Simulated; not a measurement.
# Cs2PdCl4 (P4/mmm), small polaron or free hole, part 2 of 3

Question: is an added hole in Cs2PdCl4 (P4/mmm) a free carrier or a small polaron? The trial puts it on one Cl atom. The model is a cell of 42 host atoms; several levels of theory are compared, with their cost.

Plane-wave PAW DFT, HSE06 form with 0.35 exact exchange; relaxation of all atoms of a supercell at fixed charge in a uniform background; PAW set soft_1.

So far. Step 2 (Relaxation with the hole, HSE06 (α = 0.35)): Largest moments: 0.56 μB on Pd33, 0.14 μB on Cl41 and 0.14 μB on Cl39. The sizes of the moments in the atoms' spheres add to about 0.9 μB, shared by 2.2 atoms in effect, 97 % of it within 3.2 Å of the largest: the carrier is localised, 6.0 Å from the trial site. Step 3 (The states that it is compared with): Among the unlike neighbours of Pd33, the distance changes most, or as much as any, to Cl41, from 2.30 to 2.22 Å.

In doubt: a hybrid run on one k-point (step 4), which bears on gaps, levels and energies; the hybrid run may have settled on a false gap or state (in some of the runs), so the values of those runs are not to be relied on.

**4. States in the gap, HSE06 (α = 0.35)**

Level of this step: plane-wave PAW DFT, HSE06 form with 0.35 exact exchange; single point of a supercell at fixed charge in a uniform background; PAW set soft_1.

A single point on the relaxed atoms asks for the levels and how far each is spread.

Input file qp1_M1_trap.hyb/input.yaml:

```yaml
crystal:
  checkpoint: "../qp1_M1_trap.hrelax_smeared.run"
  host: checkpoint
total_charge: 1
basis:
  ecutwfc: 420
  xc_grid: 2
hamiltonian:
  xc: { preset: hse06, exx: 0.35 }
  pseudopotentials: { kind: paw, paw: { folder: soft_1 } }
kpoints:
  mp_grid: { grid: [1, 1, 1] }
magnetization:
  spin_polarized: true
  initial_magnetization: 1
  spin_locking: { lock_magnetization: hard }
scf:
  occupations: { method: fermi_dirac, width: 0.01 }
  max_iter: 80
output:
  forces: true
  charged_corrections:
    epsilon: [2.83, 2.83, 2.47]
    static_epsilon: [5.24, 5.24, 4.62]
    defect_position: [0.719469, 0.5, 0.666667]
  eigenvalues: true
  eigenstates: { localisation: true }
  populations: true
  efg: {}
  write_density: true
  write_potential: true
  volumetric_format: npy
checkpoint:
  read: "../qp1_M1_trap.hrelax_smeared.run"
  write: "../qp1_M1_trap.hyb.run"
  compress: false
  write_wavefunctions: true
  write_every: 100000
```

Command:

```bash
> dft run input.yaml --threads 8 --pin off --max-ram 17899MiB --backend cpu --events-out ev --progress --plain --runs-dir out
```

Numbers of over 12 decimals in the logs are rounded to 6 here.

The program printed:

```text
[...]
crystal.checkpoint: the structure is that of <dir>, a `relax` run, at its step 7: its result, under {"exchange":"pbe","correlation":"pbe","exx":{"coeff":0.35,"omega":0.207870}} at a charge of 1 e; 42 atoms read, 1 with a starting moment; [...]
[...]
Pd, Cs: output.efg is read without spin–orbit coupling, which moves field gradients at and beside such atoms by some per cent and up to a factor of two; PAW files take it under magnetization.noncollinear and magnetization.spin_orbit
[...]
Crystal: 42 atoms, lattice volume = 1512.973 Å³
Basis set: ecut = 420 eV, 29571 PW (Γ), exchange–correlation on 144×144×192 points (8 copies of the dense FFT grid, shifted against one another)
Bands: 234, of which v1, the nominal top of the filled ones, is band 192 counted from 1 (191 counted from 0)
Symmetry: 1 space group operations
[...]
k-points: 1
[...]
Stability of the state it starts from, as read at its close in the collinear treatment: not read, because the functional holds exact exchange (a hybrid, or Hartree-Fock), whose exchange loop this test does not read (fock_operator); its run was given moments
[...]
Frozen-core exchange: fock
[...]
SCF iter   2: F=-135988.705710 eV  HF=-135988.705710 eV  |F-HF|=5.82e-11  |Δ(HF+E_count)|=    0.00e0  Δρ=1.72e-7 (↑4.11e-8 ↓1.72e-7)  dr2=1.95e-10  dr2_m=1.16e-10  M=1.000 μB ∫|m|=1.173 μB  ethr=8.63e-12 (applied; sched 1.00e-12)  ⟨swp⟩=2.0  Hψ=851  notcnv=0
SCF 1 converged in 2 iterations: F = -135988.705710 eV  dr2 = 1.95e-10
[...]
atom  30  Cs V_zz =    -5.132174   η = 0.7917   by run symmetry: allowed
[...]
atom  32  Cs V_zz =    -5.117422   η = 0.7952   by run symmetry: allowed
[...]
atom  34  Pd V_zz =   -18.245262   η = 0.0117   by run symmetry: allowed
[...]
atom  36  Cl V_zz =   +17.649571   η = 0.1668   by run symmetry: allowed
[...]
atom  39  Cl V_zz =   -18.791940   η = 0.5796   by run symmetry: allowed
[...]
atom  40  Cl V_zz =   +17.629700   η = 0.1838   by run symmetry: allowed
[...]
atom  41  Cl V_zz =   -18.795348   η = 0.5791   by run symmetry: allowed
[...]
atom  42  Cl V_zz =   +17.630258   η = 0.1839   by run symmetry: allowed
[...]
F Makov-Payne    = n/a  (the rows are of the electrons' constant alone; dft place-levels tells what screens the charge)
[...]
--- Band table (eV) ---
[...]
--- Löwdin populations: 42 sites ---
  site symbol       q [e]    m [muB]
     0     Cs      8.1996    -0.0000
     1     Cs      8.1996    -0.0000
  [... 13 atoms left out ...]
    15     Cs      8.2017     0.0002
  [... 1 atom left out ...]
    17     Cs      8.2017     0.0002
  [... 11 atoms left out ...]
    29     Cs      8.2017     0.0003
  [... 1 atom left out ...]
    31     Cs      8.2017     0.0003
  [... 1 atom left out ...]
    33     Pd     16.8765    -0.0001
  [... 1 atom left out ...]
    35     Cl      7.5916    -0.0000
  [... 2 atoms left out ...]
    38     Cl      7.3850     0.2060
    39     Cl      7.5895     0.0001
    40     Cl      7.3849     0.2061
    41     Cl      7.5895     0.0001
  spilling = 0.005394 (of n_electrons = 383.000000)
[key lines of the parts left out:]
Magnetization: 1.0000 μB (192.0000 up, 191.0000 down)
Free energy (F): -135988.705710 eV
Fermi energy:    1.225788 (↑ 2.284134, ↓ 1.222811) eV
```

The job ended after 2.1 min (8 threads of Arm Neoverse V2, shared host; peak memory 3.5 GiB; 15 min of CPU time).

States next to the filling edge at the first k-point, on the run's own zero (eigenstates.tsv). The participation number counts the atoms that a state is spread over, of 42; bands count from 0.

```csv
spin,band,energy (eV),occupation,participation,largest share on,share
down,185,0.877,1.00,7.3,Pd19,0.21
down,186,0.878,1.00,8.0,Pd19,0.19
down,187,0.920,1.00,11.8,Pd20,0.14
down,188,0.922,1.00,11.9,Pd6,0.13
down,189,0.929,1.00,6.3,Pd6,0.24
down,190,0.940,1.00,7.3,Pd20,0.20
down,191,1.501,0.00,2.6,Pd33,0.55
down,192,3.899,0.00,4.1,Pd33,0.42
down,193,5.120,0.00,13.4,Pd19,0.15
down,194,5.143,0.00,12.8,Pd5,0.15
down,195,5.214,0.00,3.6,Pd34,0.47
up,186,0.863,1.00,7.8,Pd19,0.20
up,187,0.877,1.00,8.0,Pd19,0.19
up,188,0.905,1.00,11.9,Pd20,0.13
up,189,0.922,1.00,11.9,Pd6,0.13
up,190,0.924,1.00,6.8,Pd6,0.22
up,191,0.939,1.00,7.3,Pd20,0.20
up,192,3.626,0.00,4.3,Pd33,0.39
up,193,5.119,0.00,13.5,Pd19,0.15
up,194,5.142,0.00,12.8,Pd5,0.15
up,195,5.203,0.00,3.6,Pd34,0.48
up,196,5.696,0.00,11.1,Pd20,0.18
```

Under HSE06 form with 0.35 exact exchange at the zone centre alone, the highest filled state is spin down, spread over 7 of 42 atoms, and the lowest empty one, 0.56 eV above it, is spin down, spread over 3 of 42 atoms.

Valence electrons by atom (Löwdin), nearest atoms first, with the excess over far atoms of the same element, which can also hold differences between inequivalent host sites (the log counts sites from 0):

```csv
atom,distance from the centre (Å),electrons,excess
Cl36,0.00,7.592,0.009
Pd34,2.30,16.877,0.111
Cl42,3.26,7.590,0.007
Cl40,3.26,7.590,0.007
Cs30,3.50,8.202,0.001
Cs32,3.50,8.202,0.001
Cs16,3.50,8.202,0.001
Cs18,3.50,8.202,0.001
```

The largest moments in the atoms' spheres: Pd33 0.56, Cl41 0.14, Cl39 0.14, Cl38 -0.01, Cl35 -0.01, Pd19 0.00 μB.

Contact couplings A = (2/3) μ0 ge μB gN μN ρs / (2S h), for each element's most abundant magnetic isotope:

```csv
atom,isotope,distance from the centre (Å),contact spin density (e/Å³),A (MHz)
Pd33,105Pd,6.00,-1.68,51.1
Cl41,35Cl,4.21,0.162,10.5
Cl39,35Cl,4.20,0.162,10.5
Cl38,35Cl,5.27,0.0267,1.7
Cl35,35Cl,7.39,0.0266,1.7
Pd19,105Pd,7.49,-0.00957,0.3
Pd5,105Pd,7.49,-0.00878,0.3
Pd6,105Pd,5.23,-0.00704,0.2
Pd20,105Pd,5.24,-0.00693,0.2
Cl25,35Cl,6.10,0.00316,0.2
```

Spin density in the ab plane at fractional z = 0.667, through the centre, with atoms of Pd and Cl within 0.45 Å of it.

Ten even steps from '_' (-0.01 e/Å³) to '@' (0.43 e/Å³), each cell a mean:
```
%%..____________________________________________________==
..________________________________________________________
__________________________________________________________
__________________________________________________________
__________________________________________________________
__________________________________________________________
__________________________________________________________
__________________________________________________________
__________________________________________________________
__________________________________________________________
__________________________________________________________
__________________________________________________________
__________________________________________________________
__________________________________________________________
__________________________________________________________
__________________________________________________________
__________________________________________________________
__________________________________________________________
__________________________________________________________
__________________________________________________________
__________________________________________________________
__________________________________________________________
--______________________________________________________..
@@..____________________________________________________==
```
Columns run along a (10.5 Å), rows up along b (10.5 Å). Atoms in or near the plane, at fractional coordinates: Pd at (0.00, 0.00), Pd at (0.50, 0.50), Cl at (0.22, 0.00), Cl at (0.72, 0.50), Cl at (0.28, 0.50), Cl at (0.78, 0.00), Cl at (0.00, 0.79), Cl at (0.50, 0.28), Cl at (0.00, 0.21), Cl at (0.50, 0.72).

Valence density in the ab plane at fractional z = 0.667, through the centre, with atoms of Pd and Cl within 0.45 Å of it. It is the smooth field of the valence electrons, not physical close to the nuclei.

Ten steps, logarithmic in the rise over the least value, from '0' (0 e/Å³) to '9' (14 e/Å³), each cell a mean:
```
98534555420000000001355553369
65323444310000000001234432246
43211222100000000000112211123
54310000000001111000000001245
45420000000123332100000001355
45420000000235554210000001355
44210000000245445310000000234
21100000000135554210000000012
00000001110123443111111000000
00000123332123432112332100000
00000245543246875334554310000
00001245454358997345445410000
00001245554358996335555310000
00000134443235664223444210000
00000012221123332111221100000
10000000000134543210000000001
33100000000245455310000000123
55310000000245455310000001245
45420000000134544210000001355
55420000000012221100000001345
44211111000000000000011111234
43212333210000000000123321134
86423455420000000001345543357
98534545421000000001354454479
```
Columns run along a (10.5 Å), rows up along b (10.5 Å). Atoms in or near the plane, at fractional coordinates: Pd at (0.00, 0.00), Pd at (0.50, 0.50), Cl at (0.22, 0.00), Cl at (0.72, 0.50), Cl at (0.28, 0.50), Cl at (0.78, 0.00), Cl at (0.00, 0.79), Cl at (0.50, 0.28), Cl at (0.00, 0.21), Cl at (0.50, 0.72).

Electrostatic potential energy in the ab plane at fractional z = 0.667, through the centre, with atoms of Pd and Cl within 0.45 Å of it. With pseudopotentials it is smooth inside the atoms' cores, unlike the true potential.

Values in eV, 13 rows by 16 columns, each cell a mean:
```
-34  -9  -9 -29 -16   6   8   8   8   8   7  -8 -29 -17  -3 -29
-12   3   6   6   7   8   8   8   8   8   8   7   6   6   5  -8
-37  -8   7   7   7   8   7  -7 -11   5   8   8   7   7   1 -33
-18   2   7   7   7   8   2 -32 -36  -7   8   7   7   7   5 -13
  7   8   8   8   7   8   6 -10 -14   3   8   7   8   8   8   7
  8   8   8  -2 -17  -7   2 -19 -24  -2  -2 -17  -7   7   8   8
  8   8   7 -17 -37 -26  -7 -37 -39 -16 -16 -37 -27   5   8   8
  8   8   8   3  -7   0   4 -10 -15   2   3  -7   0   8   8   8
  5   7   8   8   8   8   5 -18 -23   0   8   8   8   8   7   6
-28  -2   7   7   7   8   3 -30 -35  -5   8   7   7   7   4 -22
-35  -6   7   7   8   8   7   1  -2   7   8   8   7   7   2 -30
-11   2   5   1   5   8   8   8   8   8   8   6   1   4   4  -7
-38 -14 -14 -35 -23   5   8   8   8   8   7 -13 -35 -24  -6 -35
```
Columns run along a (10.5 Å; values clipped at the 3rd and 97th percentile), rows up along b (10.5 Å). Atoms in or near the plane, at fractional coordinates: Pd at (0.00, 0.00), Pd at (0.50, 0.50), Cl at (0.22, 0.00), Cl at (0.72, 0.50), Cl at (0.28, 0.50), Cl at (0.78, 0.00), Cl at (0.00, 0.79), Cl at (0.50, 0.28), Cl at (0.00, 0.21), Cl at (0.50, 0.72).

Uncorrected and at zero smearing, the relaxed cell lies 0.24 eV below the carrier in the undistorted cell.

This is not yet the binding energy: the image correction is missing, and with exact exchange at one k-point the spread carrier of the reference is itself shifted by a finite-cell term.

**5. Placing the level against the band edges**

A charged cell interacts with its images and has another zero of potential than the host, so place-levels corrects and aligns it with a run of the defect-free crystal.

Input file levels.hyb.yaml:

```yaml
host:
  run: host.hyb.run
states: [qp1_M1_trap.hyb.run, q0_ideal.hyb.run]
geometry_from:
  qp1_M1_trap.hyb.run: qp1_M1_trap.hrelax_smeared.run
  q0_ideal.hyb.run: q0_ideal.hrelax.run
  host.hyb.run: host.hrelax.run
chemical_potentials: {}
```

Command:

```bash
> dft place-levels levels.hyb.yaml -- --threads 8 --pin off --max-ram 17899MiB
```

The program printed:

```text
[...]
(+1/0) 0.114 eV above the valence edge, 4.004 eV under the conduction edge
formation energy of charge +1: -0.114 eV with the Fermi level at the valence edge
formation energy of charge 0: +0.000 eV with the Fermi level at the valence edge
  edges by {"exchange":"pbe","correlation":"pbe","exx":{"coeff":0.35,"omega":0.207870}} of host.levels_from (<dir>), its mesh sampled to repeats of 10.47 Å (the valence edge -0.000 eV and the conduction edge -0.000 eV from those of the host's own [...]
  the defect's cells are sampled to repeats of 10.47 Å, like sampling
  charge +1: -135988.5308 eV with its correction of +0.175 eV, at epsilon [5.24, 5.24, 4.62], aligned at sites: -0.1645 eV, mean over 27 atomic sites at or beyond 5.23 Å from the host's site at [0.7201, 0.5000, 0.6667] by the defect at [0.7195, 0.5000, [...]
  charge +1: by its spins about the atoms it stands at 1.000 1.000 0.666, with an rms radius of about 1.9 Å (0.7 1.6 0.9 Å across the planes of the cell's vectors)
  charge 0: +0.000 eV for its dipole among its images, +0.000 omitted
  of the host: (host); stability_check_not_made; of the levels' run: a hybrid's levels can ripple along a path where its exchange mesh is coarse, and an extremum then takes the crest, of which none of its warnings tells: converge the edges in the exchange [...]
  of states[0] (qp1_M1_trap.hyb.run): its only k-point is the zone centre, where a defect's energies can be off by tenths of an eV or more: see "From the zone centre to a mesh" in the quickstart; [...]
  of states[1] (q0_ideal.hyb.run): its only k-point is the zone centre, where a defect's energies can be off by tenths of an eV or more: see "From the zone centre to a mesh" in the quickstart
Finding the band edges on the unit cell
Warning: the atoms were moved onto the symmetric positions of the space group found under crystal.symmetry.tolerance 1.0e-5 (fractional; [...]
[...]
scf.lower_state_search is light: the run mostly follows only what its SCF or, in some runs, a test of equal spin channels shows. [...]
[...]
Crystal: 14 atoms, lattice volume = 504.324 Å³
Basis set: ecut = 420 eV, 9827 PW (Γ), exchange–correlation on 144×144×64 points (8 copies of the dense FFT grid, shifted against one another)
Bands: 78, of which v1, the nominal top of the filled ones, is band 64 counted from 1 (63 counted from 0)
Symmetry: 32 space group operations
[...]
k-points: 2 of 3
[...]
SCF iter   1: F=—  HF=-45293.941315 eV  |F-HF|=—  |Δ(HF+E_count)|=         —  Δρ=6.22e-2  dr2=3.37e1  ethr=1.00e-1  ⟨swp⟩=8.5  Hψ=496  notcnv=0
[...]
SCF iter   6: F=-45285.209277 eV  HF=-45285.209302 eV  |F-HF|=2.51e-5  |Δ(HF+E_count)|=   1.56e-3  Δρ=1.87e-4  dr2=1.53e-4  ethr=3.07e-6  ⟨swp⟩=7.5  Hψ=512  notcnv=0  defer=3
SCF 1 stopped early in 6 iterations: F = -45285.209277 eV  dr2 = 1.53e-4
[...]
Crystal: 14 atoms, lattice volume = 504.324 Å³
Basis set: ecut = 420 eV, 9827 PW (Γ), exchange–correlation on 144×144×64 points (8 copies of the dense FFT grid, shifted against one another)
Bands: 78, of which v1, the nominal top of the filled ones, is band 64 counted from 1 (63 counted from 0)
Symmetry: 32 space group operations
[...]
k-points: 2 of 3
[...]
Frozen-core exchange: fock
SCF iter   1: F=—  HF=-45329.126927 eV  |F-HF|=—  |Δ(HF+E_count)|=         —  Δρ=5.87e-3  dr2=8.08e-2  ethr=1.20e-6  ⟨swp⟩=11.5  Hψ=895  notcnv=0
[...]
SCF iter   6: F=-45329.201445 eV  HF=-45329.201483 eV  |F-HF|=3.85e-5  |Δ(HF+E_count)|=   2.65e-4  Δρ=5.33e-5  dr2=1.22e-4  ethr=1.20e-7  ⟨swp⟩=3.5  Hψ=373  notcnv=0
SCF 2 stopped early in 6 iterations: F = -45329.201445 eV  dr2 = 1.22e-4
hybrid outer 1: dexx = +1.385e-1 eV, tail = 1.03e-3 eV
Crystal: 14 atoms, lattice volume = 504.324 Å³
Basis set: ecut = 420 eV, 9827 PW (Γ), exchange–correlation on 144×144×64 points (8 copies of the dense FFT grid, shifted against one another)
Bands: 78, of which v1, the nominal top of the filled ones, is band 64 counted from 1 (63 counted from 0)
Symmetry: 32 space group operations
[...]
k-points: 2 of 3
[...]
SCF iter   1: F=—  HF=-45329.201072 eV  |F-HF|=—  |Δ(HF+E_count)|=         —  Δρ=1.35e-4  dr2=4.41e-5  ethr=4.02e-6  ⟨swp⟩=4.0  Hψ=349  notcnv=0
[...]
SCF iter   5: F=-45329.201085 eV  HF=-45329.201085 eV  |F-HF|=4.81e-8  |Δ(HF+E_count)|=   7.52e-8  Δρ=2.75e-6  dr2=5.23e-8  ethr=2.47e-10  ⟨swp⟩=5.5  Hψ=354  notcnv=0  defer=1
SCF 3 converged in 5 iterations: F = -45329.201085 eV  dr2 = 5.23e-8
[...]
Crystal: 14 atoms, lattice volume = 504.324 Å³
Basis set: ecut = 420 eV, 9827 PW (Γ), exchange–correlation on 144×144×64 points (8 copies of the dense FFT grid, shifted against one another)
Bands: 78, of which v1, the nominal top of the filled ones, is band 64 counted from 1 (63 counted from 0)
Symmetry: 32 space group operations
[...]
k-points: 2 of 3
[...]
SCF iter   1: F=—  HF=-45329.201092 eV  |F-HF|=—  |Δ(HF+E_count)|=         —  Δρ=8.68e-6  dr2=1.99e-7  ethr=5.58e-9  ⟨swp⟩=8.0  Hψ=412  notcnv=0
SCF iter   2: F=-45329.201092 eV  HF=-45329.201092 eV  |F-HF|=5.89e-8  |Δ(HF+E_count)|=   3.36e-8  Δρ=4.98e-6  dr2=7.17e-8  ethr=1.40e-10  ⟨swp⟩=4.5  Hψ=364  notcnv=0  defer=1
SCF 4 converged in 2 iterations: F = -45329.201092 eV  dr2 = 7.17e-8
[...]
NSCF: frozen V_eff on 40 k-points
[...]
memory is short, so this pass, which follows the SCF, starts again with exact exchange from pair densities. Density-matrix convolution is usually faster. With the convolution it asks for 19.84 GiB, and it is held to 17.47 GiB of host memory. [...]
[...]
Stability not checked: this state was not tested for a lower state beside it, because the functional holds exact exchange (a hybrid, or Hartree-Fock), whose exchange loop this test does not read (fock_operator; see scf.lower_state_search)
Free energy (F): -45329.201092 eV
[...]
Internal energy: -45329.201092 eV  (E = F + TS)
E sigma→0 (E₀):  -45329.201092 eV
Fermi energy:    2.875647 eV
[...]
--- Band table (eV) ---
[...]
band table: 70 of 70 bands, residual norms ≤ 1.0e-3 eV; checked for missing levels (by a randomised test at every k-point, each value within 1.1e-4 eV of the level of its index if none is missing): settled at every k-point; [...]
[...]
Analysis tables were printed to stdout; those that stand in <dir> are files there too
```

It took 15 min on 8 threads.

Counted from the neutral cell, this state lies 0.11 eV below a free hole at the valence top.

[end of part 2 of 3]

[Logs are printed without paths, hosts, clocks, repeated set-up lines and the standing remarks that a program may print on its own settings, such as how far it seeks lower states.]

[Hosts, paths, dates, database ids (printed as entryN), source tags and the programs' standing remarks are cut or masked in the printed files.]

[For some hosts the program warned that the k-mesh of the response run may be too coarse for force constants and the static dielectric constant; such warnings are not shown here.]
